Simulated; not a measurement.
# One crystal, many levels of theory: CdTe (F-43m)

Aim: the gap of CdTe (F-43m) at several levels of theory on one structure, with the time that each takes.

Calculated with an electronic-structure code; density functionals, hybrids and G0W0, plane waves, PAW.

**What was measured.**

- Gap 1.48 ± 0.02 eV: direct optical gap from Tauc analysis, 1.5 h deposition; UV-vis diffuse reflectance; film (electrodeposited 1.5 h on FTO, Te-rich) (“Electrodeposition of CdTe Thin Films for Solar Energy Water Splitting”, 2020, pmc:7177234).

- Gap 1.592 eV: near-band-edge L1 bound-exciton energy extrapolated to 0 K (Varshni), slightly below the true gap; temperature-dependent photoluminescence; 0 K; bulk crystal (vertical Bridgman single crystal) (“Photoluminescence characteristics of Cd1-xMnxTe single crystals grown by the vertical Bridgman method”, 2012, pmc:3275455).

- Gap 1.32 ± 0.02 eV: direct optical gap from Tauc analysis, 2.5 h deposition; UV-vis diffuse reflectance; film (electrodeposited 2.5 h on FTO, nearly stoichiometric) (“Electrodeposition of CdTe Thin Films for Solar Energy Water Splitting”, 2020, pmc:7177234).

Most raw output is cut from this account.

In doubt: masses and optical values from hybrid runs of this build are listed as unsure (steps 10, 11), which bears on the screening that GW takes from such a start.

**1. Starting point**

The structure is cubic, space group F-43m (No. 216). Conventional cell: a = 6.480 Å, b = 6.480 Å, c = 6.480 Å, α = 90.00°, β = 90.00°, γ = 90.00°. Nearest to Cd lie 4 Te at 2.81 Å. Te has 4 Cd at 2.81 Å nearest. Farther neighbours and most contacts between anions are not listed.

As a file:

```cif
data_structure
_symmetry_space_group_name_H-M 'F-43m'
_symmetry_Int_Tables_number 216
_cell_length_a 6.4800
_cell_length_b 6.4800
_cell_length_c 6.4800
_cell_angle_alpha 90.000
_cell_angle_beta 90.000
_cell_angle_gamma 90.000
_cell_volume 272.10
loop_
_atom_site_label
_atom_site_type_symbol
_atom_site_symmetry_multiplicity
_atom_site_Wyckoff_symbol
_atom_site_fract_x
_atom_site_fract_y
_atom_site_fract_z
_atom_site_occupancy
Cd1 Cd 4 a 0.00000 0.00000 0.00000 1
Te1 Te 4 d 0.25000 0.25000 0.75000 1
```

The cell and positions come from the Crystallography Open Database and are kept as given unless a step says otherwise. Spin-orbit coupling is left out unless a step names it. The default PAW set here is soft_1. Its files were made with PBE; for other functionals the partial waves and projectors stay those of PBE.

**2. LDA on the 6×6×6 mesh**

This step: DFT, LDA, plane waves, PAW.

input.yaml reads:

```yaml
crystal:
  lattice:
    - [0.0, 3.24, 3.24]
    - [3.24, 0.0, 3.24]
    - [3.24, 3.24, 0.0]
  atoms:
    - { symbol: Cd, position: [0.0, 0.0, 0.0] }
    - { symbol: Te, position: [0.25, 0.25, 0.25] }
kpoints:
  mp_grid: { grid: [6, 6, 6] }
  band_path:
    path:
      - [0.0, 0.0, 0.0]
      - [-0.5, -0.5, 0.0]
      - [-0.375, -0.375, 0.25]
      - [-0.375, 0.0, 0.375]
      - [0.0, 0.0, 0.5]
      - [-0.5, -0.25, 0.25]
    npoints: 1
hamiltonian:
  xc: lda
  pseudopotentials: { kind: paw, paw: { folder: "./paw" } }
scf:
  occupations: { method: fixed }
  n_extra_bands: 4
output:
  eigenvalues: true
```

Launch:

```
> dft run input.yaml --threads 3 --pin off --max-ram 92160MiB --backend cuda --events-out ev --progress --plain --runs-dir out --devices 1 --max-vram 13GiB
```

The job ended after 9.1 s (1 × NVIDIA H100 80GB HBM3 (shared by 6 runs) with 3 threads of AMD EPYC 7R13 (Zen 3), shared host; peak memory 0.91 GiB; 3 s of CPU time).

Numbers from this step:

| Property | Result |
| --- | --- |
| gap | 0.5103 eV |
| valence top at | Γ |
| conduction bottom at | Γ |
| least direct gap | 0.5103 eV |

The gap is direct, at Γ.

**3. PBE on the 6×6×6 mesh**

This step: DFT, PBE, plane waves, PAW.

input.yaml reads:

```yaml
crystal:
  lattice:
    - [0.0, 3.24, 3.24]
    - [3.24, 0.0, 3.24]
    - [3.24, 3.24, 0.0]
  atoms:
    - { symbol: Cd, position: [0.0, 0.0, 0.0] }
    - { symbol: Te, position: [0.25, 0.25, 0.25] }
kpoints:
  mp_grid: { grid: [6, 6, 6] }
  band_path:
    path:
      - [[0.0, 0.0, 0.0], [-0.5, -0.5, 0.0], [-0.375, -0.375, 0.25]]
      - [[-0.375, 0.0, 0.375], [0.0, 0.0, 0.0], [0.0, 0.0, 0.5], [-0.5, -0.25, 0.25], [-0.5, -0.5, 0.0]]
    npoints: 10
hamiltonian:
  xc: pbe
  pseudopotentials: { kind: paw, paw: { folder: "./paw" } }
scf:
  occupations: { method: fermi_dirac, width: 0.02 }
  n_extra_bands: 4
output:
  eigenvalues: true
  write_density: true
  write_potential: true
  elf: true
  volumetric_format: npy
```

Run time: 17 s. Hardware: 1 × NVIDIA H100 80GB HBM3 (shared by 6 runs) with 3 threads; peak memory 0.96 GiB; 3 s of CPU time.

This step gave:

* filled bands: 18
* gap: 0.7707 eV
* valence top at: Γ
* conduction bottom at: Γ
* least direct gap: 0.7707 eV

The gap stands +0.26 eV against LDA.

**4. PBE+SOC on the 6×6×6 mesh**

The many-body steps leave out spin-orbit coupling, so its effect is taken from a two-component run, with twice the bands.

This step: DFT, PBE with spin-orbit coupling, plane waves, PAW.

input.yaml reads:

```yaml
crystal:
  lattice:
    - [0.0, 3.24, 3.24]
    - [3.24, 0.0, 3.24]
    - [3.24, 3.24, 0.0]
  atoms:
    - { symbol: Cd, position: [0.0, 0.0, 0.0] }
    - { symbol: Te, position: [0.25, 0.25, 0.25] }
kpoints:
  mp_grid: { grid: [6, 6, 6] }
  band_path:
    path:
      - [0.0, 0.0, 0.0]
      - [-0.5, -0.5, 0.0]
      - [-0.375, -0.375, 0.25]
      - [-0.375, 0.0, 0.375]
      - [0.0, 0.0, 0.5]
      - [-0.5, -0.25, 0.25]
    npoints: 1
hamiltonian:
  xc: pbe
  pseudopotentials: { kind: paw_fr, paw: { folder: "./paw" } }
scf:
  occupations: { method: fermi_dirac, width: 0.02 }
  n_extra_bands: 8
magnetization:
  noncollinear: true
  spin_orbit: true
output:
  eigenvalues: true
```

The job ended after 12 s (1 × NVIDIA H100 80GB HBM3 (shared by 6 runs) with 3 threads; peak memory 0.97 GiB; 4.7 s of CPU time).

This step gave:

* gap: 0.5019 eV
* valence top at: Γ
* conduction bottom at: Γ
* least direct gap: 0.5019 eV

The gap stands −0.27 eV against PBE.

**5. r2SCAN on the 6×6×6 mesh**

r2SCAN sits between gradient functionals and hybrids in what it does to gaps, at little more than semilocal cost.

This step: DFT, r2SCAN, plane waves, PAW.

input.yaml, the sections that differ from step 4:

```yaml
hamiltonian:
  xc: r2scan
  pseudopotentials: { kind: paw, paw: { folder: "./paw" } }
scf:
  occupations: { method: fixed }
  n_extra_bands: 4
output:
  eigenvalues: true
  write_density: true
  write_potential: true
  elf: true
  volumetric_format: npy
# crystal, kpoints: as in step 4
# magnetization: removed
```

Wall time 14 s (1 × NVIDIA H100 80GB HBM3 (shared by 6 runs) with 3 threads); peak memory 1 GiB.

This step gave:

* gap: 1.275 eV
* valence top at: Γ
* conduction bottom at: Γ
* least direct gap: 1.275 eV

The gap stands +0.77 eV against LDA.

**6. HSE06 on the 4×4×4 mesh**

The screened hybrid is the usual rung above semilocal functionals: a quarter of exact exchange, cut off beyond a few ångström.

This step: DFT, HSE06, plane waves, PAW.

input.yaml, the sections that differ from step 5:

```yaml
kpoints:
  mp_grid: { grid: [4, 4, 4] }
  band_path:
    path:
      - [0.0, 0.0, 0.0]
      - [-0.5, -0.5, 0.0]
      - [-0.375, -0.375, 0.25]
      - [-0.375, 0.0, 0.375]
      - [0.0, 0.0, 0.5]
      - [-0.5, -0.25, 0.25]
    npoints: 1
hamiltonian:
  xc: hse06
  pseudopotentials: { kind: paw, paw: { folder: "./paw" } }
output:
  eigenvalues: true
# crystal, scf: as in step 5
```

The job ended after 25 s (1 × NVIDIA H100 80GB HBM3 (shared by 6 runs) with 3 threads; peak memory 1.1 GiB).

Numbers from this step:

- gap: 1.650 eV
- valence top at: Γ
- conduction bottom at: Γ
- least direct gap: 1.650 eV

The gap stands +1.14 eV against LDA.

**7. PBE0 on the 4×4×4 mesh**

PBE0 keeps its quarter of exact exchange at all distances, which suits crystals with ε∞ near 4 best.

This step: DFT, PBE0, plane waves, PAW.

Edit input.yaml of step 6 so:

```diff
@@ -20,3 +20,3 @@
 hamiltonian:
-  xc: hse06
+  xc: pbe0
   pseudopotentials: { kind: paw, paw: { folder: "./paw" } }
```

Run time: 24 s. Hardware: 1 × NVIDIA H100 80GB HBM3 (shared by 6 runs) with 3 threads; peak memory 1.1 GiB; 12 s of CPU time.

Numbers from this step:

```yaml
gap: 2.291 eV
valence_top_at: Γ
conduction_bottom_at: Γ
least_direct_gap: 2.291 eV
```

The gap stands +1.78 eV against LDA.

**8. DDH-PBE0 on the 4×4×4 mesh**

Here the share of exact exchange is set once to one over ε∞ of the semilocal ground state, the screening that GW applies at long range.

This step: DFT, dielectric-dependent PBE0 (fraction 1/eps_inf of PBE), plane waves, PAW.

Edit input.yaml of step 7 so:

```diff
@@ -8,2 +8,3 @@
     - { symbol: Te, position: [0.25, 0.25, 0.25] }
+  host: atoms
 kpoints:
@@ -20,3 +21,6 @@
 hamiltonian:
-  xc: pbe0
+  xc:
+    exchange: pbe
+    correlation: pbe
+    exx: { coeff: inverse_dielectric }
   pseudopotentials: { kind: paw, paw: { folder: "./paw" } }
```

The job ended after 36 s (1 × NVIDIA H100 80GB HBM3 (shared by 6 runs) with 3 threads; peak memory 1.2 GiB).

Numbers from this step:

```
gap                     : 1.447 eV
valence top at          : Γ
conduction bottom at    : Γ
least direct gap        : 1.447 eV
exact-exchange fraction : 0.1153
```

The gap stands +0.94 eV against LDA; the share of exchange is 0.115, one over an ε∞ of 8.7.

**9. G0W0@PBE, 4×4×4 mesh, 436 empty bands, screening to 200 eV**

Now the one-shot GW correction: screening in the RPA, then the self-energy of the levels asked for.

This step: G0W0 on PBE, plane waves, PAW.

input.yaml reads:

```yaml
crystal:
  lattice:
    - [0.0, 3.24, 3.24]
    - [3.24, 0.0, 3.24]
    - [3.24, 3.24, 0.0]
  atoms:
    - { symbol: Cd, position: [0.0, 0.0, 0.0] }
    - { symbol: Te, position: [0.25, 0.25, 0.25] }
kpoints:
  mp_grid: { grid: [4, 4, 4] }
hamiltonian:
  xc: pbe
  pseudopotentials: { kind: paw, paw: { folder: "./paw" } }
scf:
  occupations: { method: fixed }
gw:
  n_empty_bands: 436
  ecut_chi: 200.0
  qp_bands: [v2, c2]
  qp_kpoints: band_edges
  screening: { model: contour_deformation }
```

Wall time 26 s (1 × NVIDIA H100 80GB HBM3 (shared by 6 runs) with 3 threads); peak memory 1.5 GiB; 10 s of CPU time.

This step gave:

| Property | Result |
| --- | --- |
| bands summed | 454 |
| RPA ε∞ on this mesh (eigenvalues) | 26.19, 26.19, 26.19 |
| plane waves in the screening matrix | 411 |
| G0W0 gap on the mesh | 1.330 eV |
| k of the valence top | 0, 0, 0 |
| k of the conduction bottom | 0, 0, 0 |
| starting gap on the mesh | 0.7600 eV |
| least direct G0W0 gap on the computed points | 1.330 eV |

The gap on the mesh goes from 0.76 eV to 1.33 eV, a correction of +0.57 eV. Between the two edge states, bare exchange in place of the xc potential would open the gap by 6.00 eV, and correlation takes back 5.43 eV.

**10. G0W0@HSE06, 4×4×4 mesh, 203 empty bands, screening to 120 eV**

One-shot GW remembers its start. Another functional's orbitals and levels show by how much. Bands and cutoff are not those of the step before, so part of the change comes from them.

This step: G0W0 on HSE06, plane waves, PAW.

Edit input.yaml of step 9 so:

```diff
@@ -11,3 +11,3 @@
 hamiltonian:
-  xc: pbe
+  xc: hse06
   pseudopotentials: { kind: paw, paw: { folder: "./paw" } }
@@ -16,4 +16,4 @@
 gw:
-  n_empty_bands: 436
-  ecut_chi: 200.0
+  n_empty_bands: 203
+  ecut_chi: 120
   qp_bands: [v2, c2]
```

Run time: 38 s. Hardware: 1 × NVIDIA H100 80GB HBM3 (shared by 6 runs) with 3 threads; peak memory 1.3 GiB.

This step gave:

* bands summed: 221
* RPA ε∞ on this mesh (eigenvalues): 8.883, 8.883, 8.883
* plane waves in the screening matrix: 181
* G0W0 gap on the mesh: 1.890 eV
* k of the valence top: 0, 0, 0
* k of the conduction bottom: 0, 0, 0
* starting gap on the mesh: 1.650 eV
* least direct G0W0 gap on the computed points: 1.890 eV

Against the run with 4×4×4 mesh, 436 empty bands, screening to 200 eV on PBE, the gap moves by +0.56 eV, while the start moved by +0.89 eV.

**11. G0W0@PBE0, 4×4×4 mesh, 203 empty bands, screening to 120 eV**

This step: G0W0 on PBE0, plane waves, PAW.

Edit input.yaml of step 10 so:

```diff
@@ -11,3 +11,3 @@
 hamiltonian:
-  xc: hse06
+  xc: pbe0
   pseudopotentials: { kind: paw, paw: { folder: "./paw" } }
```

Elapsed: 31 s, on 1 × NVIDIA H100 80GB HBM3 (shared by 6 runs) with 3 threads; peak memory 1.3 GiB.

This step gave:

| Item | Value |
| --- | --- |
| bands summed | 221 |
| RPA ε∞ on this mesh (eigenvalues) | 7.161, 7.161, 7.161 |
| plane waves in the screening matrix | 181 |
| G0W0 gap on the mesh | 2.090 eV |
| k of the valence top | 0, 0, 0 |
| k of the conduction bottom | 0, 0, 0 |
| starting gap on the mesh | 2.291 eV |
| least direct G0W0 gap on the computed points | 2.090 eV |

Against the run with 4×4×4 mesh, 203 empty bands, screening to 120 eV on HSE06, the gap moves by +0.20 eV, while the start moved by +0.64 eV.

**12. Gap and cost by level**

Times are wall times on 1 × NVIDIA H100 80GB HBM3 (shared by 6 runs) with 3 threads of AMD EPYC 7R13 (Zen 3), shared host, good to a factor of about two. G0W0 rows are gaps on the mesh, lowered by the amount that the mesh misses the start's edges, a rough step that assumes the same correction there, and left as they are where G0W0 moved an edge. Each GW time includes its own self-consistent start, and the row with a band path holds that path's cost.

| level | mesh | empty bands, cutoff | gap (eV) | least direct gap (eV) | time |
| --- | --- | --- | --- | --- | --- |
| LDA | 6×6×6 | - | 0.51 | 0.51 | 9.1 s |
| PBE | 6×6×6 | - | 0.77 | 0.77 | 17 s |
| PBE+SOC | 6×6×6 | - | 0.50 | 0.50 | 12 s |
| r2SCAN | 6×6×6 | - | 1.28 | 1.28 | 14 s |
| HSE06 | 4×4×4 | - | 1.65 | 1.65 | 25 s |
| PBE0 | 4×4×4 | - | 2.29 | 2.29 | 24 s |
| DDH-PBE0 | 4×4×4 | - | 1.45 | 1.45 | 36 s |
| G0W0@PBE | 4×4×4 | 436, 200 eV | 1.33 | - | 26 s |
| G0W0@HSE06 | 4×4×4 | 203, 120 eV | 1.89 | - | 38 s |
| G0W0@PBE0 | 4×4×4 | 203, 120 eV | 2.09 | - | 31 s |

**13. What came out**

```json
{
  "LDA": "0.51 eV",
  "PBE": "0.77 eV",
  "PBE+SOC": "0.50 eV",
  "r2SCAN": "1.28 eV",
  "HSE06": "1.65 eV",
  "PBE0": "2.29 eV",
  "DDH-PBE0": "1.45 eV",
  "G0W0@PBE": "1.33 eV (454 bands)",
  "G0W0@HSE06": "1.89 eV (221 bands)",
  "G0W0@PBE0": "2.09 eV (221 bands)",
  "how G0W0 is read": "gap on the mesh, lowered by the amount that the mesh misses the start's edges, a rough step that assumes the same correction there",
  "known limits": "not at the basis limit; mesh may overstate the screening; no spin-orbit coupling; coarse k mesh"
}
```

What this shows: The lowest rung within 0.25 eV of the measured gap is HSE06 (1.38 eV with the spin-orbit change added). Of the functionals, r2SCAN lies nearest G0W0@PBE (−0.05 eV). The G0W0 values span 0.76 eV over their starting points, which themselves span 1.53 eV; the highest and lowest are at different counts of bands, so the spread is not like for like. The dielectric-dependent hybrid takes 0.12 of exact exchange, less than PBE0's quarter, as one over ε∞ = 8.7 from perturbation theory; the RPA value on the GW mesh is 26.2, which differs by mesh and kernel. PBE0 lies 0.64 eV above HSE06, from the long-range exchange that HSE06 screens away. Spin-orbit coupling changes the PBE gap by −0.27 eV; only rows marked SOC hold it. The G0W0 rows differ in bands and cutoff, so their differences hold a basis part of either sign. Against experiment, by G0W0@PBE: the direct gap of 1.33 eV lies −0.15 eV from the measured 1.48 ± 0.02 eV (direct, 2020); the direct gap of 1.33 eV lies −0.26 eV from the measured 1.592 eV (exciton, 0 K, 2012); the direct gap of 1.33 eV lies +0.01 eV from the measured 1.32 ± 0.02 eV (direct, 2020). An exciton line or allowed optical edge lies below the quasiparticle gap by the binding energy; a forbidden edge can push the onset above it. Against 1.40 eV, the median of the reports other than exciton lines (an optical edge can lie above the fundamental gap where that is forbidden), the errors run, with the spin-orbit change of −0.27 eV added to the rows that lack it: HSE06 −0.02, G0W0@HSE06 +0.22, DDH-PBE0 −0.22, G0W0@PBE −0.34, r2SCAN −0.39, G0W0@PBE0 +0.42, PBE0 +0.62, PBE −0.90, PBE+SOC −0.90, LDA −1.16 eV. The calculation has static nuclei and no excitons; a measured gap holds zero-point and thermal motion, which mostly lowers it. With atoms this heavy the missing spin-orbit coupling can matter too. Bands and cutoff are finite, so the gap is not at the basis limit. The miss can reach some tenths of an eV and take either sign; the mesh is an error of its own. The 4×4×4 mesh is coarse for this cell (its supercell is 18 Å along the shortest edge). The RPA ε∞ on it, from the PBE start, is 26.19; such meshes misread the long-range screening, most where the gap is narrow. The program warns that the mesh is coarse for exact exchange, which bears on the hybrid start's gap. For the PBE start: The RPA ε∞ on this mesh reaches over 25; with a narrow direct gap a coarse mesh can overstate it, and the correction is then too small.

[Paths, hosts, dates, memory and timing lines, banners, echoed tables and standing remarks are left out of the program output.]

[Logs are printed without paths, hosts, clocks, repeated set-up lines and the standing remarks that a program may print on its own settings, such as how far it seeks lower states.]

[Runs of the session that timed out or met a known fault of the program may be left out.]

[Cells called generated may have been cut or substituted from an entry of the Crystallography Open Database or the Materials Project.]

[Hosts, paths, dates, database ids (printed as entryN), source tags and the programs' standing remarks are cut or masked in the printed files.]
